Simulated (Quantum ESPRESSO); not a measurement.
**InP (F-43m): potentials for phonons**

Wanted: the same phonon run on InP (F-43m) at several levels.

Main program and level: Quantum ESPRESSO 7.5; DFT LDA, scalar-relativistic, plane waves, PseudoDojo norm-conserving pseudopotentials.

Experimental background.

For InP, zinc blende (B3) (undoped (001) wafer, vertical gradient freeze, not indented), “Effect of the Indentation Load on the Raman Spectra of the InP Crystal” (2022, pmc:9331096) gives, by confocal micro-Raman, 532 nm: Raman mode (TO) 306.9 ± 0.3 cm⁻¹ [TO mode is forbidden in backscattering from a (001) surface, so the line is weak].

The database entry behind the starting cell differs from later determinations by our own check (0.1 to 0.3 % short, probably kX units), so it need not match the best structure at ambient conditions.

### 1. Set-up

Symmetry: F-43m, No. 216, cubic system. The conventional cell has a = 5.861 Å, b = 5.861 Å, c = 5.861 Å, α = 90.00°, β = 90.00°, γ = 90.00°. Nearest to In lie 4 P at 2.54 Å. P has 4 In at 2.54 Å nearest. Farther neighbours are not listed.

Coordinates:

```cif
data_structure
_symmetry_space_group_name_H-M 'P 1'
_symmetry_Int_Tables_number 1
_cell_length_a 4.1444
_cell_length_b 4.1444
_cell_length_c 4.1444
_cell_angle_alpha 60.000
_cell_angle_beta 60.000
_cell_angle_gamma 60.000
_cell_volume 50.33
loop_
_atom_site_label
_atom_site_type_symbol
_atom_site_fract_x
_atom_site_fract_y
_atom_site_fract_z
_atom_site_occupancy
In1 In 0.00000 0.00000 0.00000 1
P2 P 0.25000 0.25000 0.25000 1
```

### 2. A probe with smearing

A cheap run with smearing and empty bands tells whether the crystal has a gap, which decides between fixed occupations and smearing later on.

Contents of probe.in:

```
&CONTROL
  calculation = 'scf'
  prefix      = 'x'
  outdir      = './tmp'
  pseudo_dir  = './pseudo'
  tprnfor     = .true.
  tstress     = .true.
  verbosity   = 'high'
/
&SYSTEM
  ibrav       = 0
  nat         = 2
  ntyp        = 2
  ecutwfc     = 70.0
  occupations = 'smearing'
  smearing    = 'gaussian'
  degauss     = 0.01
/
&ELECTRONS
  conv_thr         = 1.0d-07
  mixing_beta      = 0.7
  electron_maxstep = 100
/
ATOMIC_SPECIES
 In    114.8180  In.upf
 P      30.9738  P.upf
CELL_PARAMETERS angstrom
    -2.930500000    0.000000000    2.930500000
     0.000000000    2.930500000    2.930500000
    -2.930500000    2.930500000    0.000000000
ATOMIC_POSITIONS crystal
 In     0.000000000   0.000000000   0.000000000
 P      0.250000000   0.250000000   0.250000000
K_POINTS automatic
 6 6 6 0 0 0
```

The run is started by

```bash
> OMP_NUM_THREADS=1 mpirun -n 4 pw.x -nk 4 -in probe.in > probe.out
```

Output:

```text
[banners, grids, parts of the stress and lines that vanish by symmetry left out]
Program PWSCF v.7.5
     Message from routine setup:
     using ibrav=0 with symmetry is DISCOURAGED, use correct ibrav instead
[...]
kinetic-energy cutoff     =      70.0000  Ry
     charge density cutoff     =     280.0000  Ry
     scf convergence threshold =      1.0E-07
[...]
Exchange-correlation= SLA  PW   NOGX NOGC
                           (   1   4   0   0   0   0   0)
[...]
24 Sym. Ops. (no inversion) found
[...]
(     0          1          0      )
                  (     0          0          1      )
[...]
(  0.0000000  1.0000000  0.0000000 )
                  ( -0.0000000 -0.0000000  1.0000000 )
[...]
(     1          0         -1      )
                  (     0          0         -1      )
[...]
(  0.0000000  1.0000000  0.0000000 )
[...]
(    -1          0          1      )
                  (    -1          0          0      )
[...]
( -0.0000000 -0.0000000  1.0000000 )
                  (  0.0000000 -1.0000000 -0.0000000 )
[...]
number of k points=    16  Gaussian smearing, width (Ry)=  0.0100
[...]
End of self-consistent calculation
[...]
the Fermi energy is     7.1494 ev
!    total energy              =    -146.43743372 Ry
[...]
convergence has been achieved in   6 iterations
[...]
atom    1 type  1   force =    -0.00000000   -0.00000000   -0.00000000
     atom    2 type  2   force =     0.00000000    0.00000000   -0.00000000
[...]
Total force =     0.000000     Total SCF correction =     0.000000
[...]
total   stress  (Ry/bohr**3)                   (kbar)     P=      -13.93
[...]
XML data file, charge density, pseudopotentials, collected wavefunctions

   JOB DONE.
```

It took 3.7 s on 4 MPI ranks of Arm Neoverse V1, shared host.

Read from the output:

- volume per atom: 25.17 Å³
- pressure: -1.393 GPa
- gap on the k-mesh: 0.4830 eV

A gap of 0.48 eV opens on this mesh, so the crystal is taken as an insulator; the start stands at -1.4 GPa.

### 3. Relaxing the cell and atoms

The relaxation runs at a cutoff a fifth above that of the response, since stress converges more slowly with the basis than frequencies do. Forces and stress are brought to rest with tight thresholds.

Contents of relax.in:

```
&CONTROL
  calculation   = 'vc-relax'
  prefix        = 'x'
  outdir        = './tmp'
  pseudo_dir    = './pseudo'
  tprnfor       = .true.
  tstress       = .true.
  forc_conv_thr = 2.0d-05
  etot_conv_thr = 1.0d-07
  nstep         = 40
/
&SYSTEM
  ibrav       = 0
  nat         = 2
  ntyp        = 2
  ecutwfc     = 84
  occupations = 'fixed'
  nbnd        = 11
/
&ELECTRONS
  conv_thr         = 1.0d-11
  mixing_beta      = 0.7
  electron_maxstep = 100
/
&IONS
/
&CELL
  press_conv_thr = 0.2
/
ATOMIC_SPECIES
 In    114.8180  In.upf
 P      30.9738  P.upf
CELL_PARAMETERS angstrom
    -2.930500000    0.000000000    2.930500000
     0.000000000    2.930500000    2.930500000
    -2.930500000    2.930500000    0.000000000
ATOMIC_POSITIONS crystal
 In     0.000000000   0.000000000   0.000000000
 P      0.250000000   0.250000000   0.250000000
K_POINTS automatic
 10 10 10 0 0 0
```

The run is started by

```bash
> OMP_NUM_THREADS=1 mpirun -n 4 pw.x -nk 4 -in relax.in > relax.out
```

Output:

```text
[banners, grids, parts of the stress and lines that vanish by symmetry left out]
[banner, memory and clock lines left out]
Program PWSCF v.7.5

[...]
kinetic-energy cutoff     =      84.0000  Ry
     charge density cutoff     =     336.0000  Ry
     scf convergence threshold =      1.0E-11
[...]
energy convergence thresh.=      1.0E-07
     force convergence thresh. =      2.0E-05
     press convergence thresh. =      2.0E-01
     Exchange-correlation= SLA  PW   NOGX NOGC
                           (   1   4   0   0   0   0   0)
[...]
24 Sym. Ops. (no inversion) found
[...]
number of k points=    47
[...]
End of self-consistent calculation
[...]
highest occupied, lowest unoccupied level (ev):     6.8815    7.3682
!    total energy              =    -146.43854407 Ry
[...]
convergence has been achieved in  11 iterations
[...]
atom    1 type  1   force =    -0.00000000   -0.00000000    0.00000000
     atom    2 type  2   force =     0.00000000    0.00000000    0.00000000
     Total force =     0.000000     Total SCF correction =     0.000000
[...]
total   stress  (Ry/bohr**3)                   (kbar)     P=      -13.41
[...]
number of bfgs steps    =   0
[...]
CELL_PARAMETERS (angstrom)
[...]
ATOMIC_POSITIONS (crystal)
In               0.0000000000       -0.0000000000       -0.0000000000
P                0.2500000000        0.2500000000        0.2500000000
[...]
New effective cutoffs (rho, wfc):  337.52   84.38
[...]
End of self-consistent calculation
[...]
highest occupied, lowest unoccupied level (ev):     6.9697    7.4940
!    total energy              =    -146.43871996 Ry
[...]
convergence has been achieved in   7 iterations
[...]
atom    1 type  1   force =    -0.00000000   -0.00000000   -0.00000000
     atom    2 type  2   force =     0.00000000    0.00000000   -0.00000000
     Total force =     0.000000     Total SCF correction =     0.000000
[...]
total   stress  (Ry/bohr**3)                   (kbar)     P=       -8.89
[...]
number of bfgs steps    =   1
[...]
CELL_PARAMETERS (angstrom)
[...]
ATOMIC_POSITIONS (crystal)
In              -0.0000000000       -0.0000000000        0.0000000000
P                0.2500000000        0.2500000000        0.2500000000
[...]
New effective cutoffs (rho, wfc):  339.85   84.96
[...]
End of self-consistent calculation
[...]
highest occupied, lowest unoccupied level (ev):     7.1038    7.6845
!    total energy              =    -146.43884637 Ry
[...]
convergence has been achieved in   8 iterations
[...]
atom    1 type  1   force =    -0.00000000    0.00000000   -0.00000000
     atom    2 type  2   force =     0.00000000    0.00000000    0.00000000
     Total force =     0.000000     Total SCF correction =     0.000000
[...]
total   stress  (Ry/bohr**3)                   (kbar)     P=       -1.80
[...]
number of bfgs steps    =   2
[...]
CELL_PARAMETERS (angstrom)
[...]
ATOMIC_POSITIONS (crystal)
[...]
New effective cutoffs (rho, wfc):  340.44   85.11
[...]
End of self-consistent calculation
[...]
highest occupied, lowest unoccupied level (ev):     7.1379    7.7329
!    total energy              =    -146.43885158 Ry
[...]
convergence has been achieved in   7 iterations
[...]
atom    1 type  1   force =     0.00000000    0.00000000   -0.00000000
     atom    2 type  2   force =     0.00000000    0.00000000   -0.00000000
     Total force =     0.000000     Total SCF correction =     0.000000
[...]
total   stress  (Ry/bohr**3)                   (kbar)     P=        0.04
[...]
number of bfgs steps    =   3
[...]
small trust_radius: resetting bfgs history
[...]
CELL_PARAMETERS (angstrom)
[...]
ATOMIC_POSITIONS (crystal)
[...]
New effective cutoffs (rho, wfc):  340.43   85.11
[...]
End of self-consistent calculation
[...]
highest occupied, lowest unoccupied level (ev):     7.1376    7.7325
!    total energy              =    -146.43885158 Ry
[...]
convergence has been achieved in   3 iterations
[...]
atom    1 type  1   force =    -0.00000000   -0.00000000    0.00000000
     atom    2 type  2   force =     0.00000000    0.00000000   -0.00000000
     Total force =     0.000000     Total SCF correction =     0.000000
[...]
total   stress  (Ry/bohr**3)                   (kbar)     P=        0.03
[...]
bfgs converged in   5 scf cycles and   4 bfgs steps
[...]
End of BFGS Geometry Optimization
     Final enthalpy           =    -146.4388515834 Ry
     File ./tmp/x.bfgs deleted, as requested
[...]
CELL_PARAMETERS (angstrom)
[...]
ATOMIC_POSITIONS (crystal)
In              -0.0000000000       -0.0000000000        0.0000000000
P                0.2500000000        0.2500000000        0.2500000000
[...]
Final scf calculation at the relaxed structure.
[...]
kinetic-energy cutoff     =      84.0000  Ry
     charge density cutoff     =     336.0000  Ry
     scf convergence threshold =      1.0E-13
[...]
press convergence thresh. =      2.0E-01
     Exchange-correlation= SLA  PW   NOGX NOGC
                           (   1   4   0   0   0   0   0)
[...]
24 Sym. Ops. (no inversion) found
[...]
number of k points=    47
[...]
c_bands:  1 eigenvalues not converged
     c_bands:  1 eigenvalues not converged
     c_bands:  1 eigenvalues not converged
     c_bands:  1 eigenvalues not converged
[...]
End of self-consistent calculation
[...]
highest occupied, lowest unoccupied level (ev):     7.1376    7.7325
!    total energy              =    -146.43885035 Ry
[...]
convergence has been achieved in  13 iterations
[...]
atom    1 type  1   force =    -0.00000000   -0.00000000   -0.00000000
     atom    2 type  2   force =     0.00000000    0.00000000    0.00000000
     Total force =     0.000000     Total SCF correction =     0.000000
[...]
total   stress  (Ry/bohr**3)                   (kbar)     P=        0.02
[...]
XML data file, charge density, pseudopotentials, collected wavefunctions
```

Run time: 60 s. Hardware: 4 MPI ranks; 4 min of CPU time.

Step by step:

| step | energy less that of the first step (eV) | largest force (eV/Å) | pressure (GPa) | volume (Å³) |
| --- | --- | --- | --- | --- |
| 1 | 0.0000 | 0.0000 | -1.34 | 50.33 |
| 2 | -0.0024 | 0.0000 | -0.89 | 49.99 |
| 3 | -0.0041 | 0.0000 | -0.18 | 49.48 |
| 4 | -0.0042 | 0.0000 | 0.00 | 49.35 |
| 5 | -0.0042 | 0.0000 | 0.00 | 49.35 |
| 6 | -0.0042 | 0.0000 | 0.00 | 49.35 |

| conventional cell, symmetrised | before | after | change |
| --- | --- | --- | --- |
| a (Å) | 5.861 | 5.823 | -0.7 % |
| b (Å) | 5.861 | 5.823 | -0.7 % |
| c (Å) | 5.861 | 5.823 | -0.7 % |
| volume (Å³/atom) | 25.17 | 24.68 | -2.0 % |

Final coordinates:

```
In P
1.0
    -2.91129    0.00000    2.91129
     0.00000    2.91129    2.91129
    -2.91129    2.91129    0.00000
In P
1 1
Direct
  0.00000 0.00000 0.00000
  0.25000 0.25000 0.25000
```

The last row of the table of steps is pw.x's closing run on a basis chosen anew for the final cell, so its energy can jump.

This step gave:

```yaml
volume_per_atom: 24.68 Å³
pressure: 0.002 GPa
gap_on_the_k_mesh: 0.5949 eV
```

The volume changes by -2.0 % from the cell with which this run began.

### 4. Self-consistent run for the response

The response is built on this ground state, so it is converged far tighter than an energy would need. With a gap, occupations are fixed, which also allows the response to an electric field.

Contents of scf.in:

```
&CONTROL
  calculation = 'scf'
  prefix      = 'x'
  outdir      = './tmp'
  pseudo_dir  = './pseudo'
  tprnfor     = .true.
  tstress     = .true.
/
&SYSTEM
  ibrav       = 0
  nat         = 2
  ntyp        = 2
  ecutwfc     = 70.0
  occupations = 'fixed'
  nbnd        = 11
/
&ELECTRONS
  conv_thr         = 1.0d-12
  mixing_beta      = 0.7
  electron_maxstep = 100
/
ATOMIC_SPECIES
 In    114.8180  In.upf
 P      30.9738  P.upf
CELL_PARAMETERS angstrom
    -2.911293196    0.000000000    2.911293196
     0.000000000    2.911293196    2.911293196
    -2.911293196    2.911293196    0.000000000
ATOMIC_POSITIONS crystal
 In     0.000000000   0.000000000   0.000000000
 P      0.250000000   0.250000000   0.250000000
K_POINTS automatic
 12 12 12 0 0 0
```

The run is started by

```bash
> OMP_NUM_THREADS=1 mpirun -n 4 pw.x -nk 4 -in scf.in > scf.out
```

Output:

```text
[banners, grids, parts of the stress and lines that vanish by symmetry left out]
[banner, memory and clock lines left out]
Program PWSCF v.7.5

[...]
kinetic-energy cutoff     =      70.0000  Ry
     charge density cutoff     =     280.0000  Ry
     scf convergence threshold =      1.0E-12
[...]
Exchange-correlation= SLA  PW   NOGX NOGC
                           (   1   4   0   0   0   0   0)
[...]
24 Sym. Ops. (no inversion) found
[...]
number of k points=    72
[...]
c_bands:  1 eigenvalues not converged
[...]
End of self-consistent calculation
[...]
highest occupied, lowest unoccupied level (ev):     7.1373    7.7324
!    total energy              =    -146.43884934 Ry
[...]
convergence has been achieved in  11 iterations
[...]
atom    1 type  1   force =     0.00000000   -0.00000000    0.00000000
     atom    2 type  2   force =    -0.00000000    0.00000000   -0.00000000
     Total force =     0.000000     Total SCF correction =     0.000000
[...]
total   stress  (Ry/bohr**3)                   (kbar)     P=        0.03
[...]
XML data file, charge density, pseudopotentials, collected wavefunctions
```

The job ended after 18 s (4 MPI ranks).

This step gave:

```yaml
pressure: 0.003000 GPa
gap_on_the_k_mesh: 0.5951 eV
```

The cell stands at 0.0030 GPa, close enough for phonons.

[end of part 1 of 3]

[Host names and launcher messages were left out of these logs when they were recorded.]

[Logs are printed without paths, hosts, clocks, repeated set-up lines and the standing remarks that a program may print on its own settings, such as how far it seeks lower states.]

[Hosts, paths, dates, database ids (printed as entryN), source tags and the programs' standing remarks are cut or masked in the printed files.]
